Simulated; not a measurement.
# From PBE to G0W0: BiOBr (P4/nmm)

How far does one-shot GW move the PBE gap of BiOBr (P4/nmm)?

Program: an electronic-structure code. Level of theory: PBE, then G0W0 on it, plane waves, PAW. Results are calculated unless marked as measured.

Most raw output is cut from this account.

The database entry behind the starting cell differs from later determinations by our own check (0.1 to 0.3 % short, probably kX units), so it need not match the best structure at ambient conditions.

In doubt: masses and optical values from hybrid runs of this build are listed as unsure (in some of the runs), which bears on the screening that GW takes from such a start.

### Step 1. The structure

Symmetry: P4/nmm, No. 129, tetragonal system. Conventional cell: a = 3.916 Å, b = 3.916 Å, c = 8.077 Å, α = 90.00°, β = 90.00°, γ = 90.00°. Nearest to Bi lie 4 O at 2.32 Å and 4 Br at 3.18 Å. Br has 4 Bi at 3.18 Å nearest. O has 4 Bi at 2.32 Å nearest. Farther neighbours and most contacts between anions are not listed.

The cell and positions come from the Crystallography Open Database and are kept as given unless a step says otherwise. Spin-orbit coupling is left out unless a step names it. The default PAW set here is soft_2. Its files were made with PBE.

### Step 2. Bands along the symmetry lines

Levels along a band path and on the mesh show where this functional puts the band edges.

This step: DFT, PBE, plane waves, PAW.

The input, input.yaml:

```yaml
crystal:
  lattice:
    - [3.916, 0.0, 0.0]
    - [0.0, 3.916, 0.0]
    - [0.0, 0.0, 8.077]
  atoms:
    - { symbol: Bi, position: [0.0, 0.5, 0.154] }
    - { symbol: Bi, position: [0.5, 0.0, 0.846] }
    - { symbol: Br, position: [0.0, 0.5, 0.653] }
    - { symbol: Br, position: [0.5, 0.0, 0.347] }
    - { symbol: O, position: [0.0, 0.0, 0.0] }
    - { symbol: O, position: [0.5, 0.5, 0.0] }
kpoints:
  mp_grid: { grid: [6, 6, 4] }
  band_path:
    path:
      - [[0.0, 0.0, 0.0], [0.0, 0.5, 0.0], [0.5, 0.5, 0.0], [0.0, 0.0, 0.0], [0.0, 0.0, 0.5], [0.0, 0.5, 0.5], [0.5, 0.5, 0.5], [0.0, 0.0, 0.5]]
      - [[0.0, 0.5, 0.0], [0.0, 0.5, 0.5]]
      - [[0.5, 0.5, 0.0], [0.5, 0.5, 0.5]]
    npoints: 10
hamiltonian:
  xc: pbe
scf:
  occupations: { method: fermi_dirac, width: 0.02 }
  n_extra_bands: 6
output:
  forces: true
  stress: true
  eigenvalues: true
  write_density: true
  write_potential: true
  elf: true
  volumetric_format: npy
```

The run is started by

```bash
$ dft run input.yaml --threads 3 --pin off --max-ram 64512MiB --backend cuda --events-out ev --progress --plain --runs-dir out --devices 1 --max-vram 24GiB  # rebuilt from the run's record
```

Elapsed: 6.2 s, on 1 × NVIDIA H100 80GB HBM3 (shared by 3 runs) with 3 threads of AMD EPYC 7R13 (Zen 3), shared host; peak memory 1.1 GiB; 6.5 s of CPU time.

Numbers from this step:

```
pressure             : 3.957 GPa
filled bands         : 28
gap                  : 2.167 eV
valence top at       : k = (0.000, 0.400, 0.500)
conduction bottom at : Z
least direct gap     : 2.369 eV
```

Over mesh and path the gap is 2.167 eV, from k = (0.000, 0.400, 0.500) to k = (0.000, 0.000, 0.500). The least direct gap found is 2.369 eV, at k = (0.000, 0.000, 0.500). On the 6×6×4 mesh alone the same run gives 2.226 eV, so that mesh misses an edge of PBE: 2.226 − 2.167 = +0.059 eV.

Electronic bands along the path, in eV, zero at the top of the highest nominally filled band:

| point | band 25 | band 26 | band 27 | band 28 | band 29 | band 30 | band 31 | band 32 |
| --- | --- | --- | --- | --- | --- | --- | --- | --- |
| Γ | -1.09 | -0.82 | -0.82 | -0.71 | 2.36 | 3.29 | 4.96 | 4.96 |
| halfway | -0.67 | -0.55 | -0.38 | -0.18 | 3.93 | 4.20 | 4.23 | 4.72 |
| X | -0.59 | -0.59 | -0.16 | -0.16 | 4.34 | 4.34 | 4.88 | 4.88 |
| halfway | -1.00 | -1.00 | -0.98 | -0.98 | 4.00 | 4.00 | 4.96 | 4.96 |
| M | -1.05 | -1.05 | -0.83 | -0.83 | 3.34 | 3.34 | 5.13 | 5.13 |
| halfway | -0.91 | -0.51 | -0.41 | -0.40 | 3.46 | 4.52 | 4.88 | 4.88 |
| Γ | -1.09 | -0.82 | -0.82 | -0.71 | 2.36 | 3.29 | 4.96 | 4.96 |
| halfway | -1.06 | -0.64 | -0.64 | -0.45 | 2.24 | 2.94 | 4.87 | 4.87 |
| Z | -0.97 | -0.52 | -0.52 | -0.20 | 2.17 | 2.53 | 4.79 | 4.79 |
| halfway | -0.93 | -0.54 | -0.47 | -0.24 | 3.69 | 3.99 | 4.80 | 4.82 |
| R | -0.60 | -0.60 | -0.13 | -0.13 | 4.17 | 4.17 | 4.93 | 4.93 |
| halfway | -1.10 | -1.10 | -0.54 | -0.54 | 3.63 | 3.63 | 5.39 | 5.39 |
| A | -1.17 | -1.17 | -1.05 | -1.05 | 4.01 | 4.01 | 5.34 | 5.34 |
| halfway | -1.19 | -1.06 | -0.37 | -0.31 | 3.11 | 4.38 | 5.09 | 5.22 |
| Z | -0.97 | -0.52 | -0.52 | -0.20 | 2.17 | 2.53 | 4.79 | 4.79 |
| jump to X | -0.59 | -0.59 | -0.16 | -0.16 | 4.34 | 4.34 | 4.88 | 4.88 |
| halfway | -0.60 | -0.60 | -0.14 | -0.14 | 4.25 | 4.25 | 4.91 | 4.91 |
| R | -0.60 | -0.60 | -0.13 | -0.13 | 4.17 | 4.17 | 4.93 | 4.93 |
| jump to M | -1.05 | -1.05 | -0.83 | -0.83 | 3.34 | 3.34 | 5.13 | 5.13 |
| halfway | -1.05 | -1.05 | -0.99 | -0.99 | 3.65 | 3.65 | 5.24 | 5.24 |
| A | -1.17 | -1.17 | -1.05 | -1.05 | 4.01 | 4.01 | 5.34 | 5.34 |

ELF in the ac plane at fractional y = 0.000, with atoms of Bi and Br and O within 0.2 Å of it. It is the smooth field of the valence electrons, not physical close to the nuclei.

Ten even steps from '0' (0.01) to '9' (0.89), each cell a mean:
```
68852234323697
88633433432478
65324311133235
11134213134311
00145321245310
00135544554200
00024555543100
00001344421000
00000011000000
00000000000000
00000123210000
00014788763100
00258999997410
01589988999730
01699620389851
02699500179851
01689731489841
00379998998620
00136899886300
00012466542000
43100011100023
88630000001478
88862000003688
47872111114786
```
Columns run along a (3.9 Å), rows up along c (8.1 Å). Atoms in or near the plane, at fractional coordinates: Bi at (0.50, 0.85), Br at (0.50, 0.35), O at (0.00, 0.00).

Electrostatic potential energy in the ac plane at fractional y = 0.000, with atoms of Bi and Br and O within 0.2 Å of it. With pseudopotentials it is smooth inside the atoms' cores, unlike the true potential.

Ten even steps from '0' (-70 eV) to '9' (14 eV), each cell a mean:
```
34798776788864
67887422357887
99985100026899
99974000015899
99986200036899
99987533468999
99998877789999
99999999999999
99999999999999
99999999999999
99999999999999
99999999999999
99999988899999
99998643479999
99996200037999
99996100037999
99997310148999
99998754589999
99999988999999
99999999999999
99999999999999
88999999999998
45899999999975
24699988899853
```
Columns run along a (3.9 Å; values clipped at the 3rd and 97th percentile), rows up along c (8.1 Å). Atoms in or near the plane, at fractional coordinates: Bi at (0.50, 0.85), Br at (0.50, 0.35), O at (0.00, 0.00).

### Step 3. One-shot GW

G0W0 replaces the xc potential by a self-energy built once from the orbitals of the start. Levels are corrected in the window of bands that the input names, at points of the mesh.

This step: G0W0 on PBE, plane waves, PAW.

input.yaml, the sections that differ from step 2:

```yaml
kpoints:
  mp_grid: { grid: [4, 4, 2] }
scf:
  occupations: { method: fixed }
gw:
  n_empty_bands: 795
  ecut_chi: 200.0
  qp_bands: [v2, c2]
  qp_kpoints: band_edges
  screening: { model: contour_deformation }
# crystal, hamiltonian: as in step 2
# output: removed
```

Run time: 20 s. Hardware: 1 × NVIDIA H100 80GB HBM3 (shared by 3 runs) with 3 threads; peak memory 2.7 GiB.

Numbers from this step:

| Quantity | Value |
| --- | --- |
| bands summed | 823 |
| RPA ε∞ on this mesh (eigenvalues) | 5.227, 7.094, 7.094 |
| plane waves in the screening matrix | 815 |
| q-points in the mesh | 32 |
| G0W0 gap over the corrected points | 3.260 eV |
| k of the valence top | 0, -0.5, -0.5 |
| k of the conduction bottom | 0, 0, -0.5 |
| starting gap on the mesh | 2.290 eV |
| Z at the valence top | 0.7569 |
| Z at the conduction bottom | 0.8078 |
| least direct G0W0 gap over the corrected points | 3.522 eV |

Over 10 of 12 irreducible mesh points the G0W0 gap is 3.260 eV, from k = (0.000, -0.500, -0.500) to k = (0.000, 0.000, -0.500). The PBE gap of this run on the mesh is 2.290 eV. The two states that bound the G0W0 gap lie that far apart at the start, so the correction of the gap is 3.260 − 2.290 = +0.970 eV. The start of this run differs from the step before in mesh (6×6×4 and 4×4×2).

Labels follow the order of the start: v1 is the top filled band, c1 the lowest empty one; levels that stay degenerate share a row, the window can cut a multiplet, doubted levels are not marked in this list, bands outside the window were not corrected, and the list may be a part of the corrected levels. The levels before and after the correction (eV, zero at the valence-band top of each column):

|  | conduction bottom | valence top |
| --- | --- | --- |
| Kohn-Sham | 2.29 | 0.00 |
| G0W0 | 3.26 | 0.00 |

|  | level | occupation | energy (eV) |
| --- | --- | --- | --- |
| Kohn-Sham | (0 0 -0.5) v2 | 2 | -0.391 |
| Kohn-Sham | (0 0 -0.5) v1 | 2 | -0.075 |
| Kohn-Sham | (0 0 -0.5) c1 | 0 | 2.290 |
| Kohn-Sham | (0 0 -0.5) c2 | 0 | 2.657 |
| Kohn-Sham | (0 -0.5 -0.5) v2-v1 | 2 | 0.000 |
| Kohn-Sham | (0 -0.5 -0.5) c1-c2 | 0 | 4.293 |
| G0W0 | (0 0 -0.5) v2 | 2 | -0.546 |
| G0W0 | (0 0 -0.5) v1 | 2 | -0.261 |
| G0W0 | (0 0 -0.5) c1 | 0 | 3.260 |
| G0W0 | (0 0 -0.5) c2 | 0 | 3.659 |
| G0W0 | (0 -0.5 -0.5) v2-v1 | 2 | 0.000 |
| G0W0 | (0 -0.5 -0.5) c1-c2 | 0 | 5.425 |

The parts of the quasiparticle energy for the two states that bound the G0W0 gap, in eV on the run's own scale (QP = start + Σx + Σc − Vxc, with Σc at the quasiparticle energy):

| edge | k | band | start | Σx | Σc | Vxc | Z | QP |
| --- | --- | --- | --- | --- | --- | --- | --- | --- |
| valence top | (0.000, -0.500, -0.500) | 27 | 7.519 | −21.152 | 2.289 | −18.004 | 0.757 | 6.660 |
| conduction bottom | (0.000, 0.000, -0.500) | 29 | 9.809 | −9.654 | −3.615 | −13.380 | 0.808 | 9.920 |

### Step 4. Spin-orbit coupling

This run has two-component orbitals with spin-orbit coupling.

This step: DFT, PBE with spin-orbit coupling, plane waves, PAW.

input.yaml, the sections that differ from step 3:

```yaml
kpoints:
  mp_grid: { grid: [6, 6, 4] }
  band_path:
    path:
      - [0.0, 0.0, 0.0]
      - [0.0, 0.5, 0.0]
      - [0.5, 0.5, 0.0]
      - [0.0, 0.0, 0.5]
      - [0.0, 0.5, 0.5]
      - [0.5, 0.5, 0.5]
      - [0.0, 0.4, 0.5]
    npoints: 1
scf:
  occupations: { method: fixed }
  n_extra_bands: 12
magnetization:
  noncollinear: true
  spin_orbit: true
output:
  forces: true
  stress: true
  eigenvalues: true
# crystal, hamiltonian: as in step 3
# gw: removed
```

Elapsed: 4.3 s, on 1 × NVIDIA H100 80GB HBM3 (shared by 3 runs) with 3 threads; peak memory 1.1 GiB.

This step gave:

| Property | Result |
| --- | --- |
| pressure | 4.338 GPa |
| gap | 1.850 eV |
| valence top at | k = (0.000, 0.400, 0.500) |
| conduction bottom at | Z |
| least direct gap | 1.990 eV |

Over mesh and listed points the gap is 1.850 eV, from k = (0.000, 0.400, 0.500) to k = (0.000, 0.000, 0.500). The least direct gap found is 1.990 eV, at k = (0.000, 0.000, 0.500). On the 6×6×4 mesh alone the same run gives 1.902 eV, so that mesh misses an edge of PBE+SOC: 1.902 − 1.850 = +0.052 eV. The pressure in this cell is 4 GPa; the cell is kept. PBE+SOC against PBE: 1.850 − 2.167 = −0.317 eV, with the same mesh, set of files (read in its fully relativistic form for the spin-orbit run) and cutoff, and both edges at the same k points. The spin-orbit run sees mesh and listed points alone, so its gap is an upper bound: the coupling can move an edge off these points, and the change over the zone, its sign included where it is small, is not known.

### Step 5. The runs together

Each gap is the least one over the points named; times are wall times on shared hosts, not benchmarks. A G0W0 time includes the run's own self-consistent start. Runs with listed points see these and the mesh alone, so an edge that moves elsewhere is missed. Rows marked * are further runs, not shown as steps, whose inputs differ from the G0W0 step on the same start in the columns given; solver thresholds can differ too. Symmetry makes (0.000, 0.000, 0.500) and (0.000, 0.000, -0.500) one point.

| level | mesh | files, cutoff | bands summed, screening | points | gap (eV) | valence top | conduction bottom | least direct gap (eV) | time |
| --- | --- | --- | --- | --- | --- | --- | --- | --- | --- |
| PBE | 6×6×4 | soft_2 PAW, 420 eV | - | mesh and path | 2.167 | (0.000, 0.400, 0.500) | (0.000, 0.000, 0.500) | 2.369 | 6.2 s |
| PBE+SOC | 6×6×4 | soft_2 PAW, 420 eV | - | mesh and listed points | 1.850 | (0.000, 0.400, 0.500) | (0.000, 0.000, 0.500) | 1.990 | 4.3 s |
| G0W0@PBE* | 4×4×2 | soft_2 PAW, 420 eV | 309, 100 eV | 10 of 12 irreducible mesh points | 3.083 | (0.000, -0.500, 0.000) | (0.000, 0.000, -0.500) | 3.382 | 6.4 s |
| G0W0@PBE | 4×4×2 | soft_2 PAW, 420 eV | 823, 200 eV | 10 of 12 irreducible mesh points | 3.260 | (0.000, -0.500, -0.500) | (0.000, 0.000, -0.500) | 3.522 | 20 s |
| G0W0@PBE* | 4×4×2 | soft_2 PAW, 420 eV | 823, 200 eV, plasmon pole | 10 of 12 irreducible mesh points | 3.235 | (0.000, -0.500, -0.500) | (0.000, 0.000, -0.500) | 3.569 | 30 s |

### Step 6. What came out

```json
{
  "PBE gap over mesh and path": "2.167 eV, from k = (0.000, 0.400, 0.500) to k = (0.000, 0.000, 0.500)",
  "G0W0@PBE gap over 10 of 12 irreducible mesh points": "3.260 eV, from k = (0.000, -0.500, -0.500) to k = (0.000, 0.000, -0.500)",
  "PBE+SOC gap over mesh and listed points": "1.850 eV",
  "GW settings": "4×4×2 mesh, 795 empty bands, screening to 200 eV",
  "known limits": "finite bands, screening cutoff and k mesh; no spin-orbit coupling in G0W0"
}
```

In words: Over 10 of 12 irreducible mesh points the G0W0 gap is 3.260 eV, from k = (0.000, -0.500, -0.500) to k = (0.000, 0.000, -0.500). The PBE gap of this run on the mesh is 2.290 eV. The two states that bound the G0W0 gap lie that far apart at the start, so the correction of the gap is 3.260 − 2.290 = +0.970 eV. The valence state moves by 6.660 − 7.519 = −0.859 eV and the conduction state by 9.920 − 9.809 = +0.111 eV, on the run's own scale; how far single levels stand from their limit in bands is not shown. Over mesh and path, PBE puts the valence top at k = (0.000, 0.400, 0.500), where no G0W0 correction was computed. The G0W0 gap over the whole zone is therefore not known from this run; at its settings it can only be equal to or under the 3.260 eV found, and no correction is carried over from another point. For the start itself the gap is 2.167 eV over mesh and path and 2.290 eV on the mesh of the G0W0 run, in runs that differ in mesh (6×6×4 and 4×4×2). From 309 bands and 100 eV to 823 bands and 200 eV the gap moves by 3.260 − 3.083 = +0.177 eV; bands and screening cutoff rise together, so their parts are not told apart. The states that bound the gap change along the series, so no limit is drawn and it is not known. With the plasmon pole model in place of the contour deformation model and all else as in the G0W0@PBE row with 823 bands, the gap differs by 3.235 − 3.260 = −0.025 eV. G0W0 on other starts in this series, not shown as steps and not all at these settings: 3.460 eV on r2SCAN (4×4×2, soft_2 PAW, 823 bands, 200 eV) and 3.717 eV on HSE06 (4×4×2, soft_2 PAW, 823 bands, 200 eV). PBE+SOC against PBE: 1.850 − 2.167 = −0.317 eV, with the same mesh, set of files (read in its fully relativistic form for the spin-orbit run) and cutoff, and both edges at the same k points. The spin-orbit run sees mesh and listed points alone, so its gap is an upper bound: the coupling can move an edge off these points, and the change over the zone, its sign included where it is small, is not known. What spin-orbit coupling does to the G0W0 levels was not computed, so no sum with the G0W0 gap is formed. The G0W0 runs are scalar-relativistic. No pair of G0W0 runs that differ in the mesh alone is shown (4×4×2 is a supercell whose nearest images lie 16 Å apart), so the error from the mesh is not known here. G0W0 is shown with one set of atomic data (soft_2 PAW), so the error from the files is not known here.

[Paths, hosts, dates, memory and timing lines, banners, echoed tables and standing remarks are left out of the program output.]

[Logs are printed without paths, hosts, clocks, repeated set-up lines and the standing remarks that a program may print on its own settings, such as how far it seeks lower states.]

[Runs of the session that timed out or met a known fault of the program may be left out.]

[Cells called generated may have been cut or substituted from an entry of the Crystallography Open Database or the Materials Project.]

[Hosts, paths, dates, database ids (printed as entryN), source tags and the programs' standing remarks are cut or masked in the printed files.]

[Where an RPA ε∞ is given, it is that of the G0W0 mesh and is not shown converged in it. Names of k-points follow the symmetry that the program found, which can be lower than the space group named. Band edges on a path are those of the sampled points; other points can move an edge, and change direct to indirect where valleys lie close.]

[Hybrid gaps are those of their k-mesh and are not shown converged in it.]
